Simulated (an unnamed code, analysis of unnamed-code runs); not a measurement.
# V_O (F centre) in MgO (Fm-3m): configuration coordinates and capture (+1/0), part 2 of 2

Aim: the energy curves of two charge states of V_O (F centre) in MgO (Fm-3m) along the line between their structures, and what follows for transitions and capture. Model: a cell of 128 host atoms with 1 O taken out, both states relaxed beforehand.

unnamed code; plane-wave PAW DFT, PBEsol; two charge states of a defect supercell on the line between their minima, with what follows for optical transitions and capture.

So far. Step 3 (The two energy curves): On a common scale the upper curve is charge +1 with an electron at the conduction bottom, so its minimum is set 2.15 eV (gap less level) over that of charge 0. Step 4 (Configuration-coordinate diagram): ΔQ = 1.199 amu½ Å, ΔR = 0.255 Å, so the mode's mass is 22.0 amu.

## Step 6: Orbitals for the electron–phonon coupling

Level of this step: plane-wave DFT on norm-conserving files, PBEsol; tight single point of a defect supercell with an export of orbitals (unnamed code).

The coupling needs overlaps of orbitals at neighbouring structures, which the program takes from norm-conserving runs with a tight threshold. They are made at the minimum of charge 0, the less charged state, and at four steps along the line, two short and two twice as long. The cutoff is set under the files' recommended 1143 eV to save time; its effect on the coupling is not tested here.

The input cc1.nc0/input.yaml has the atoms of cc1.q0.l0/input.yaml; these sections differ:

```yaml
crystal:
  symmetry: { detect: false }
basis:
  xc_grid: 2
  ecutwfc: 820
hamiltonian:
  xc: pbesol
  pseudopotentials: { kind: nc }
scf:
  occupations: { method: fermi_dirac, width: 0.01 }
  max_iter: 120
  lower_state_search: "off"
  n_extra_bands: 122
  convergence: { dr2_threshold: "1.0e-12 eV" }
output:
  orbitals: { bands: [v30, c30], seedname: "../cc1.nc0" }
  eigenstates: { localisation: true }
checkpoint:
  write: "../cc1.nc0.run"
  compress: false
  write_wavefunctions: true
  write_every: 100000
```

Left out against it: crystal.host.

On the command line:

```
$ dft run input.yaml --threads 4 --pin off --max-ram 18841MiB --backend cpu --events-out ev --progress --plain --runs-dir out
```

Numbers of over 12 decimals in the logs are rounded to 6 here.

Log:

```text
[...]
Warning: basis.ecutwfc = 820 eV is below the records' recommended 1142.878222 eV, and the density's cutoff is lower with it unless basis.ecutrho_ratio is high enough to keep the records' density cutoff: compare with a run at a higher cutoff
[...]
Crystal: 127 atoms, lattice volume = 1197.646 Å³
Basis set: ecut = 820 eV, 64023 PW (Γ), exchange–correlation on 240×240×240 points (8 copies of the dense FFT grid, shifted against one another)
Bands: 631, of which v1, the nominal top of the filled ones, is band 509 counted from 1 (508 counted from 0)
Symmetry: 1 space group operations
k-points: 1
[...]
SCF iter   1: F=—  HF=-131727.888056 eV  |F-HF|=—  |Δ(HF+E_count)|=         —  Δρ=8.95e-2  dr2=4.24e1  ethr=3.10e-3  ⟨swp⟩=6.0  Hψ=2396  notcnv=0  defer=50
[...]
SCF iter  14: F=-131710.358777 eV  HF=-131710.358777 eV  |F-HF|=2.91e-11  |Δ(HF+E_count)|=  2.91e-11  Δρ=1.04e-8  dr2=9.71e-13  ethr=1.00e-12  ⟨swp⟩=14.0  Hψ=3954  notcnv=0
Converged-ψ floor refinement (derivative, response, wavefunction or occupation consumer): ⟨swp⟩=6.0  Hψ=1841  notcnv=0
SCF 1 converged in 14 iterations: F = -131710.358777 eV  dr2 = 9.71e-13
SCF converged after 14 iterations
Free energy (F): -131710.358777 eV
[...]
Internal energy: -131710.358777 eV  (E = F + TS)
E sigma→0 (E₀):  -131710.358777 eV
Fermi energy:    11.516650 eV
[...]
--- Band table (eV) ---
[...]
```

Wall time 96 s (4 threads of Arm Neoverse V1, shared host); peak memory 4.6 GiB.

Levels next to the filling edge (bands from 0):

```tsv
spin	band	energy (eV)	occupation	spread over (atoms)
both	503	7.545	2.00	33.4
both	504	7.545	2.00	32.8
both	505	7.856	2.00	67.9
both	506	7.856	2.00	68.4
both	507	7.856	2.00	68.0
both	508	10.294	2.00	13.4
both	509	12.739	0.00	124.8
both	510	14.336	0.00	28.2
both	511	14.336	0.00	25.4
both	512	14.336	0.00	26.6
both	513	14.869	0.00	66.3
```

The displaced runs:

```tsv
Q (amu½ Å)	outcome	energy less the first (meV)	time
-0.4185	converged	73.02	1.8 min
-0.2093	converged	18.47	1.9 min
0.2093	converged	16.48	1.8 min
0.4185	converged	66.53	1.9 min
```

## Step 7: The coupling

The slope of the matrix element between the defect level and the band-edge states, along the line, is the coupling that drives capture.

Contents of cc1.yaml:

```yaml
reference: cc1.nc0.orbitals
displaced: [cc1.nc1.orbitals, cc1.nc2.orbitals, cc1.nc3.orbitals, cc1.nc4.orbitals]
states: [v8, c8]
```

On the command line:

```
$ dft overlap-orbitals cc1.yaml
```

Log:

```text
5 exports of 60 bands, 1 k-points, 1 spin channels
  cc1.nc1.orbitals: displacement 0.0892 Å, of one atom 0.0300 Å at most, of the centre of mass 0.0000 Å (removed); Q -0.41853 amu^1/2 Å
[...]
electron–phonon couplings W at the reference, in eV/(amu^1/2 Å), by a polynomial of degree 3 in Q (geometries fitted: 4); the fit error is an estimate, the difference from a quadratic fit; collinearity error 3.4e-8
k-point 0 (0.0000, 0.0000, 0.0000)
  state  energy (eV)  occupation  completeness       dE/dQ
  v9          7.5431      2.0000      0.994978    -0.03253
  v8          7.5431      2.0000      0.994978    -0.03252
  v7          7.5452      2.0000      0.995969    -0.04773
  v6          7.5452      2.0000      0.995969    -0.04771
  v5          7.5452      2.0000      0.995969    -0.04770
  v4          7.8555      2.0000      0.999264    -0.04262
  v3          7.8555      2.0000      0.999264    -0.04260
  v2          7.8555      2.0000      0.999264    -0.04259
  v1         10.2941      2.0000      0.998519     0.93119
  c1         12.7392      0.0000      0.999805     0.01109
  c2         14.3360      0.0000      0.998948     0.49997
  c3         14.3360      0.0000      0.998948     0.50000
  c4         14.3360      0.0000      0.998948     0.50005
  c5         14.8690      0.0000      0.999955    -0.08553
  c6         14.8696      0.0000      0.999724    -0.05134
  c7         14.8696      0.0000      0.999724    -0.05130
  c8         14.8696      0.0000      0.999724    -0.05128
  pair         difference (eV)         |W| |W corrected|   fit error   |W| (eV per Å of the norm)  derivative coupling of corrected W (1/(amu^1/2 Å))
  v1 c1                 2.4451    0.237205      0.239843    0.001233                     1.113065             0.098093
[...]
c5 c7                 0.0006    0.000323      0.000323    0.000003                     0.001518             0.520450
[...]
largest fit error between levels: 0.001233 eV/(amu^1/2 Å)
written to cc1.orbital_overlaps
```

Wall time 0.51 s (4 threads).

W = d⟨defect|H|band⟩/dQ in eV amu⁻½ Å⁻¹, root mean square over the states named: the first spread-out states under and over the defect level, with partners within 0.06 eV, five at most; they need not be the host's band edges:

```tsv
carrier	spin	defect level	edge states	|W|	|W| with the projectors' correction	fit error	slope of the defect level (same unit)
hole	both	v1	v2 v3 v4	2.1e-5	1.9e-5	2.0e-7	0.931
electron	both	v1	c1	0.237	0.240	0.0012	0.931
```

The largest couplings of the defect level to single states of the window: c1 (+2.44 eV) 0.24, c3 (+4.04 eV) 2.2e-4, c2 (+4.04 eV) 1.5e-4, c4 (+4.04 eV) 1.3e-4, v2 (-2.44 eV) 3.1e-5.

## Step 8: Masses of the carriers

A charged centre draws or repels the carrier, by a factor that depends on its mass.

Contents of masses/input.yaml:

```yaml
crystal:
  lattice:
    - [0.0, 2.1072019, 2.1072019]
    - [2.1072019, 0.0, 2.1072019]
    - [2.1072019, 2.1072019, 0.0]
  atoms:
    - { symbol: Mg, position: [0.0, 0.0, 0.0] }
    - { symbol: O, position: [0.5, 0.5, 0.5] }
basis:
  ecutwfc: 420
  xc_grid: 2
hamiltonian:
  xc: pbesol
kpoints:
  mp_grid: { grid: [11, 11, 11] }
scf:
  occupations: { method: fixed }
  n_extra_bands: 6
  self_checks: high
output:
  eigenstates:
    kpoints:
      - [0.0, 0.0, 0.0]
      - [0.0, 0.01006115, 0.01006115]
      - [0.0, -0.01006115, -0.01006115]
      - [0.01006115, 0.0, 0.01006115]
      - [-0.01006115, 0.0, -0.01006115]
      - [0.01006115, 0.01006115, 0.0]
      - [-0.01006115, -0.01006115, 0.0]
      - [0.0, 0.0, 0.0]
      - [0.0, 0.01006115, 0.01006115]
      - [0.0, -0.01006115, -0.01006115]
      - [0.01006115, 0.0, 0.01006115]
      - [-0.01006115, 0.0, -0.01006115]
      - [0.01006115, 0.01006115, 0.0]
      - [-0.01006115, -0.01006115, 0.0]
checkpoint:
  read: "../edges.run"
```

On the command line:

```
$ dft run input.yaml --threads 4 --pin off --max-ram 18841MiB --backend cpu --events-out ev --progress --plain --runs-dir out
```

Log:

```text
[...]
Crystal: 2 atoms, lattice volume = 18.713 Å³
Basis set: ecut = 420 eV, 339 PW (Γ), exchange–correlation on 40×40×40 points (8 copies of the dense FFT grid, shifted against one another)
Bands: 14, of which v1, the nominal top of the filled ones, is band 8 counted from 1 (7 counted from 0)
Symmetry: 48 space group operations
[...]
k-points: 56 of 1331
[...]
SCF 1 converged in 2 iterations: F = -2475.871349 eV  dr2 = 5.99e-11
[...]
NSCF: frozen V_eff on 14 k-points
SCF converged after 2 iterations
Free energy (F): -2475.871349 eV
[...]
Internal energy: -2475.871349 eV  (E = F + TS)
E sigma→0 (E₀):  -2475.871349 eV
Fermi energy:    7.992899 eV
[...]
--- Band table (eV; the first three rows and the last of 56) ---
[...]
[... further k-points left out ...]
```

Wall time 0.42 s (4 threads); peak memory 0.24 GiB; 1 s of CPU time.

Second differences of the edge levels at 0.03 Å⁻¹, averaged as inverse masses over directions and degenerate bands, give 0.34 mₑ for electrons and 0.84 mₑ for holes (no spin–orbit coupling). They enter the Sommerfeld factor and the thermal velocity alone.

## Step 9: Capture of an electron, charge +1 to 0

The curves, the energy released (gap less level) and the coupling give the rate of capture by emission of many phonons. The lines are broadened by 0.8 of the final state's quantum from a parabola through all points (the command fits its own curves, starred points included); the degeneracy counts equivalent final structures from the two point groups.

Contents of cc1.electron.yaml:

```yaml
curves:
  runs:
    initial: [cc1.qp1_M1.lm0.6.run, cc1.qp1_M1.lm0.3.run, cc1.qp1_M1.l0.run, cc1.qp1_M1.l0.33.run, cc1.qp1_M1.l0.67.run, cc1.qp1_M1.l1.run, cc1.qp1_M1.l1.3.run, cc1.qp1_M1.l1.6.run]
    final: [cc1.q0.lm0.6.run, cc1.q0.lm0.3.run, cc1.q0.l0.run, cc1.q0.l0.33.run, cc1.q0.l0.67.run, cc1.q0.l1.run, cc1.q0.l1.3.run, cc1.q0.l1.6.run]
energy_released: "2.150 eV"
coupling: 0.24
coupling_at: final
degeneracy: 1
carrier:
  effective_mass: 0.341
  charge_ratio: -1
  epsilon: 10.37
temperatures: [77, 100, 300, 400, 600, 700]
broadening: "43.2 meV"
```

On the command line:

```
$ dft capture-carriers cc1.electron.yaml
```

Log:

```text
initial          Q = 1.2016 u^1/2 Å, phonon energy 0.05957 eV, fitted to 0.00149 eV r.m.s.
final            Q = 0.0034 u^1/2 Å, phonon energy 0.05357 eV, fitted to 0.01380 eV r.m.s.
crossing         Q = 3.9749 u^1/2 Å, 3.2651 eV over the initial minimum, past the computed points
off the line     0.0024 u^1/2 Å at the most
volume           1197.65 Å^3
   T (K)   rate (1/s)   Sommerfeld   C (cm^3/s)     σ (cm^2)
    77.0     1.3523e1     1.8079e1   2.9281e-19   2.8897e-26
   100.0     1.3770e1     1.5865e1   2.6163e-19   2.2657e-26
   300.0     1.1538e2     9.1744e0   1.2678e-18   6.3387e-26
   400.0     6.8595e2     7.9579e0   6.5375e-18   2.8308e-25
   600.0     2.1669e4     6.5251e0   1.6934e-16   5.9869e-24
   700.0     1.0022e5     6.0561e0   7.2692e-16   2.3793e-23
note: cc1.qp1_M1.l1.run: stability_check_not_made
note: cc1.q0.l0.run: the other state has another charge; in a polar crystal, type polar_host for the relaxation beyond the cell
```

It took 0.61 s on 4 threads.

The same call with one choice changed, at 300 K:

```tsv
change	C (cm³/s)	ratio to the first
none	1.27e-18	1
the coupling taken at the initial minimum (wrong on purpose)	5.85e-19	0.46
a broadening of 0.1 phonon quanta (wrong on purpose)	8.59e-20	0.068
2.550 eV released, off the level's value on purpose (wrong on purpose)	2.98e-25	2.4e-7
```

## Step 10: Capture of a hole, charge 0 to +1

The curves, the energy released (the level) and the coupling give the rate of capture by emission of many phonons. The lines are broadened by 0.8 of the final state's quantum from a parabola through all points (the command fits its own curves, starred points included); the degeneracy counts equivalent final structures from the two point groups.

Contents of cc1.hole.yaml:

```yaml
curves:
  runs:
    initial: [cc1.q0.lm0.6.run, cc1.q0.lm0.3.run, cc1.q0.l0.run, cc1.q0.l0.33.run, cc1.q0.l0.67.run, cc1.q0.l1.run, cc1.q0.l1.3.run, cc1.q0.l1.6.run]
    final: [cc1.qp1_M1.lm0.6.run, cc1.qp1_M1.lm0.3.run, cc1.qp1_M1.l0.run, cc1.qp1_M1.l0.33.run, cc1.qp1_M1.l0.67.run, cc1.qp1_M1.l1.run, cc1.qp1_M1.l1.3.run, cc1.qp1_M1.l1.6.run]
energy_released: "2.459 eV"
coupling: 1.86e-05
coupling_at: initial
degeneracy: 1
carrier:
  effective_mass: 0.839
  charge_ratio: 0
  epsilon: 10.37
temperatures: [150, 300, 400, 500, 600, 700]
broadening: "47.7 meV"
```

On the command line:

```
$ dft capture-carriers cc1.hole.yaml
```

Log:

```text
initial          Q = 1.1955 u^1/2 Å, phonon energy 0.05357 eV, fitted to 0.01380 eV r.m.s.
final            Q = -0.0027 u^1/2 Å, phonon energy 0.05957 eV, fitted to 0.00149 eV r.m.s.
[...]
off the line     0.0024 u^1/2 Å at the most
volume           1197.65 Å^3
   T (K)   rate (1/s)   Sommerfeld   C (cm^3/s)     σ (cm^2)
   150.0    3.3408e-3     1.0000e0   4.0011e-24   4.4377e-31
   300.0    4.3407e-2     1.0000e0   5.1986e-23   4.0771e-30
   400.0    3.2440e-1     1.0000e0   3.8851e-22   2.6387e-29
   500.0     1.9947e0     1.0000e0   2.3889e-21   1.4513e-28
   600.0     9.4692e0     1.0000e0   1.1341e-20   6.2891e-28
   700.0     3.5251e1     1.0000e0   4.2218e-20   2.1676e-27
note: cc1.qp1_M1.l1.run: stability_check_not_made
note: cc1.qp1_M1.l1.run: the other state has another charge; in a polar crystal, type polar_host for the relaxation beyond the cell
```

The job ended after 0.59 s (4 threads).

## Step 11: Results

```yaml
level_plus_1_over_0_above_the_valence_top: 2.46 eV
delta_q: 1.20 amu½ Å
relaxation_energy_of_charge_plus_1: 0.61 eV
relaxation_energy_of_charge_0: 0.52 eV
effective_phonon_of_charge_0: 54 meV
huang_rhys_factor_of_charge_0: 9.7
vertical_level_plus_1_to_0: 3.36 eV above the valence top
vertical_level_0_to_plus_1: 1.46 eV above the valence top
coupling_to_the_filled_band_states_v2_v3_v4: 1.9e-5 eV amu⁻½ Å⁻¹
coupling_to_the_empty_band_states_c1: 0.24 eV amu⁻½ Å⁻¹
```

A change of charge +1/0 moves the atoms by ΔQ = 1.20 amu½ Å and the cell's lattice takes up 0.61 eV (charge +1) and 0.52 eV (charge 0). From the lower to the upper state's minimum the largest moves are about 0.09 Å, by 6 Mg atoms, 2.1 Å from the defect's centre. From the cell's curves alone, an electron falling from the conduction bottom emits at 1.62 eV, and lifting it back takes 2.76 eV. For +1 to 0, the corrected one-particle levels (2.76 and 4.08 eV) miss the vertical level from total energies (3.36 eV) by up to 0.72 eV; PBEsol's curvature in the occupation and the error of the finite-size corrections both go into that miss. For 0 to +1, the corrected one-particle levels (2.40 and 0.69 eV) miss the vertical level from total energies (1.46 eV) by up to 0.94 eV; PBEsol's curvature in the occupation and the error of the finite-size corrections both go into that miss. With the corrections the emission is 1.25 eV, not 1.62: the difference comes from what the ions beyond the cell would take up later and the corrections and alignments at the two structures. Capture of an electron releases 2.15 eV, and the run prints C = 1.3e-18 cm³/s at 300 K. It leaves out the ions beyond the cell, which in this polar host take up energy too and can raise a small rate by many orders of magnitude, so no verdict rests on it. Along this line the defect level barely couples to the filled band states taken, so the printed hole coefficient (5.2e-23 cm³/s at 300 K) isn't taken as a result: other states of the band, or modes off this line, can couple more. The band states that the cell holds at the zone centre lie 0.27 eV farther apart than the gap, either because an edge doesn't fold onto this point or because the defect and the small cell push them apart; a coupling or rate may be that of a state off the edge. One coordinate stands for all modes. Where the curves cross high up or not at all, a rate falls steeply with the energy released, so the functional's gap error can move it by orders of magnitude. Ions beyond the cell can't answer the change of charge, so relaxation energies and S on the line, which come from uncorrected cell energies, are too small in ionic hosts, in small cells by a factor that can pass two. The runs told in this session's steps took 21 min of wall time together, on 4 threads. Keep in mind: sampling at the zone centre alone can move energies of charged and open-shell states by tenths of an eV or more in cells of this size; PBEsol makes the gap too small and tends to spread out bound carriers.

[Logs are printed without paths, hosts, clocks, repeated set-up lines and the standing remarks that a program may print on its own settings, such as how far it seeks lower states.]

[Hosts, paths, dates, database ids (printed as entryN), source tags and the programs' standing remarks are cut or masked in the printed files.]

[For some hosts the program warned that the k-mesh of the response run may be too coarse for force constants and the static dielectric constant; such warnings are not shown here.]
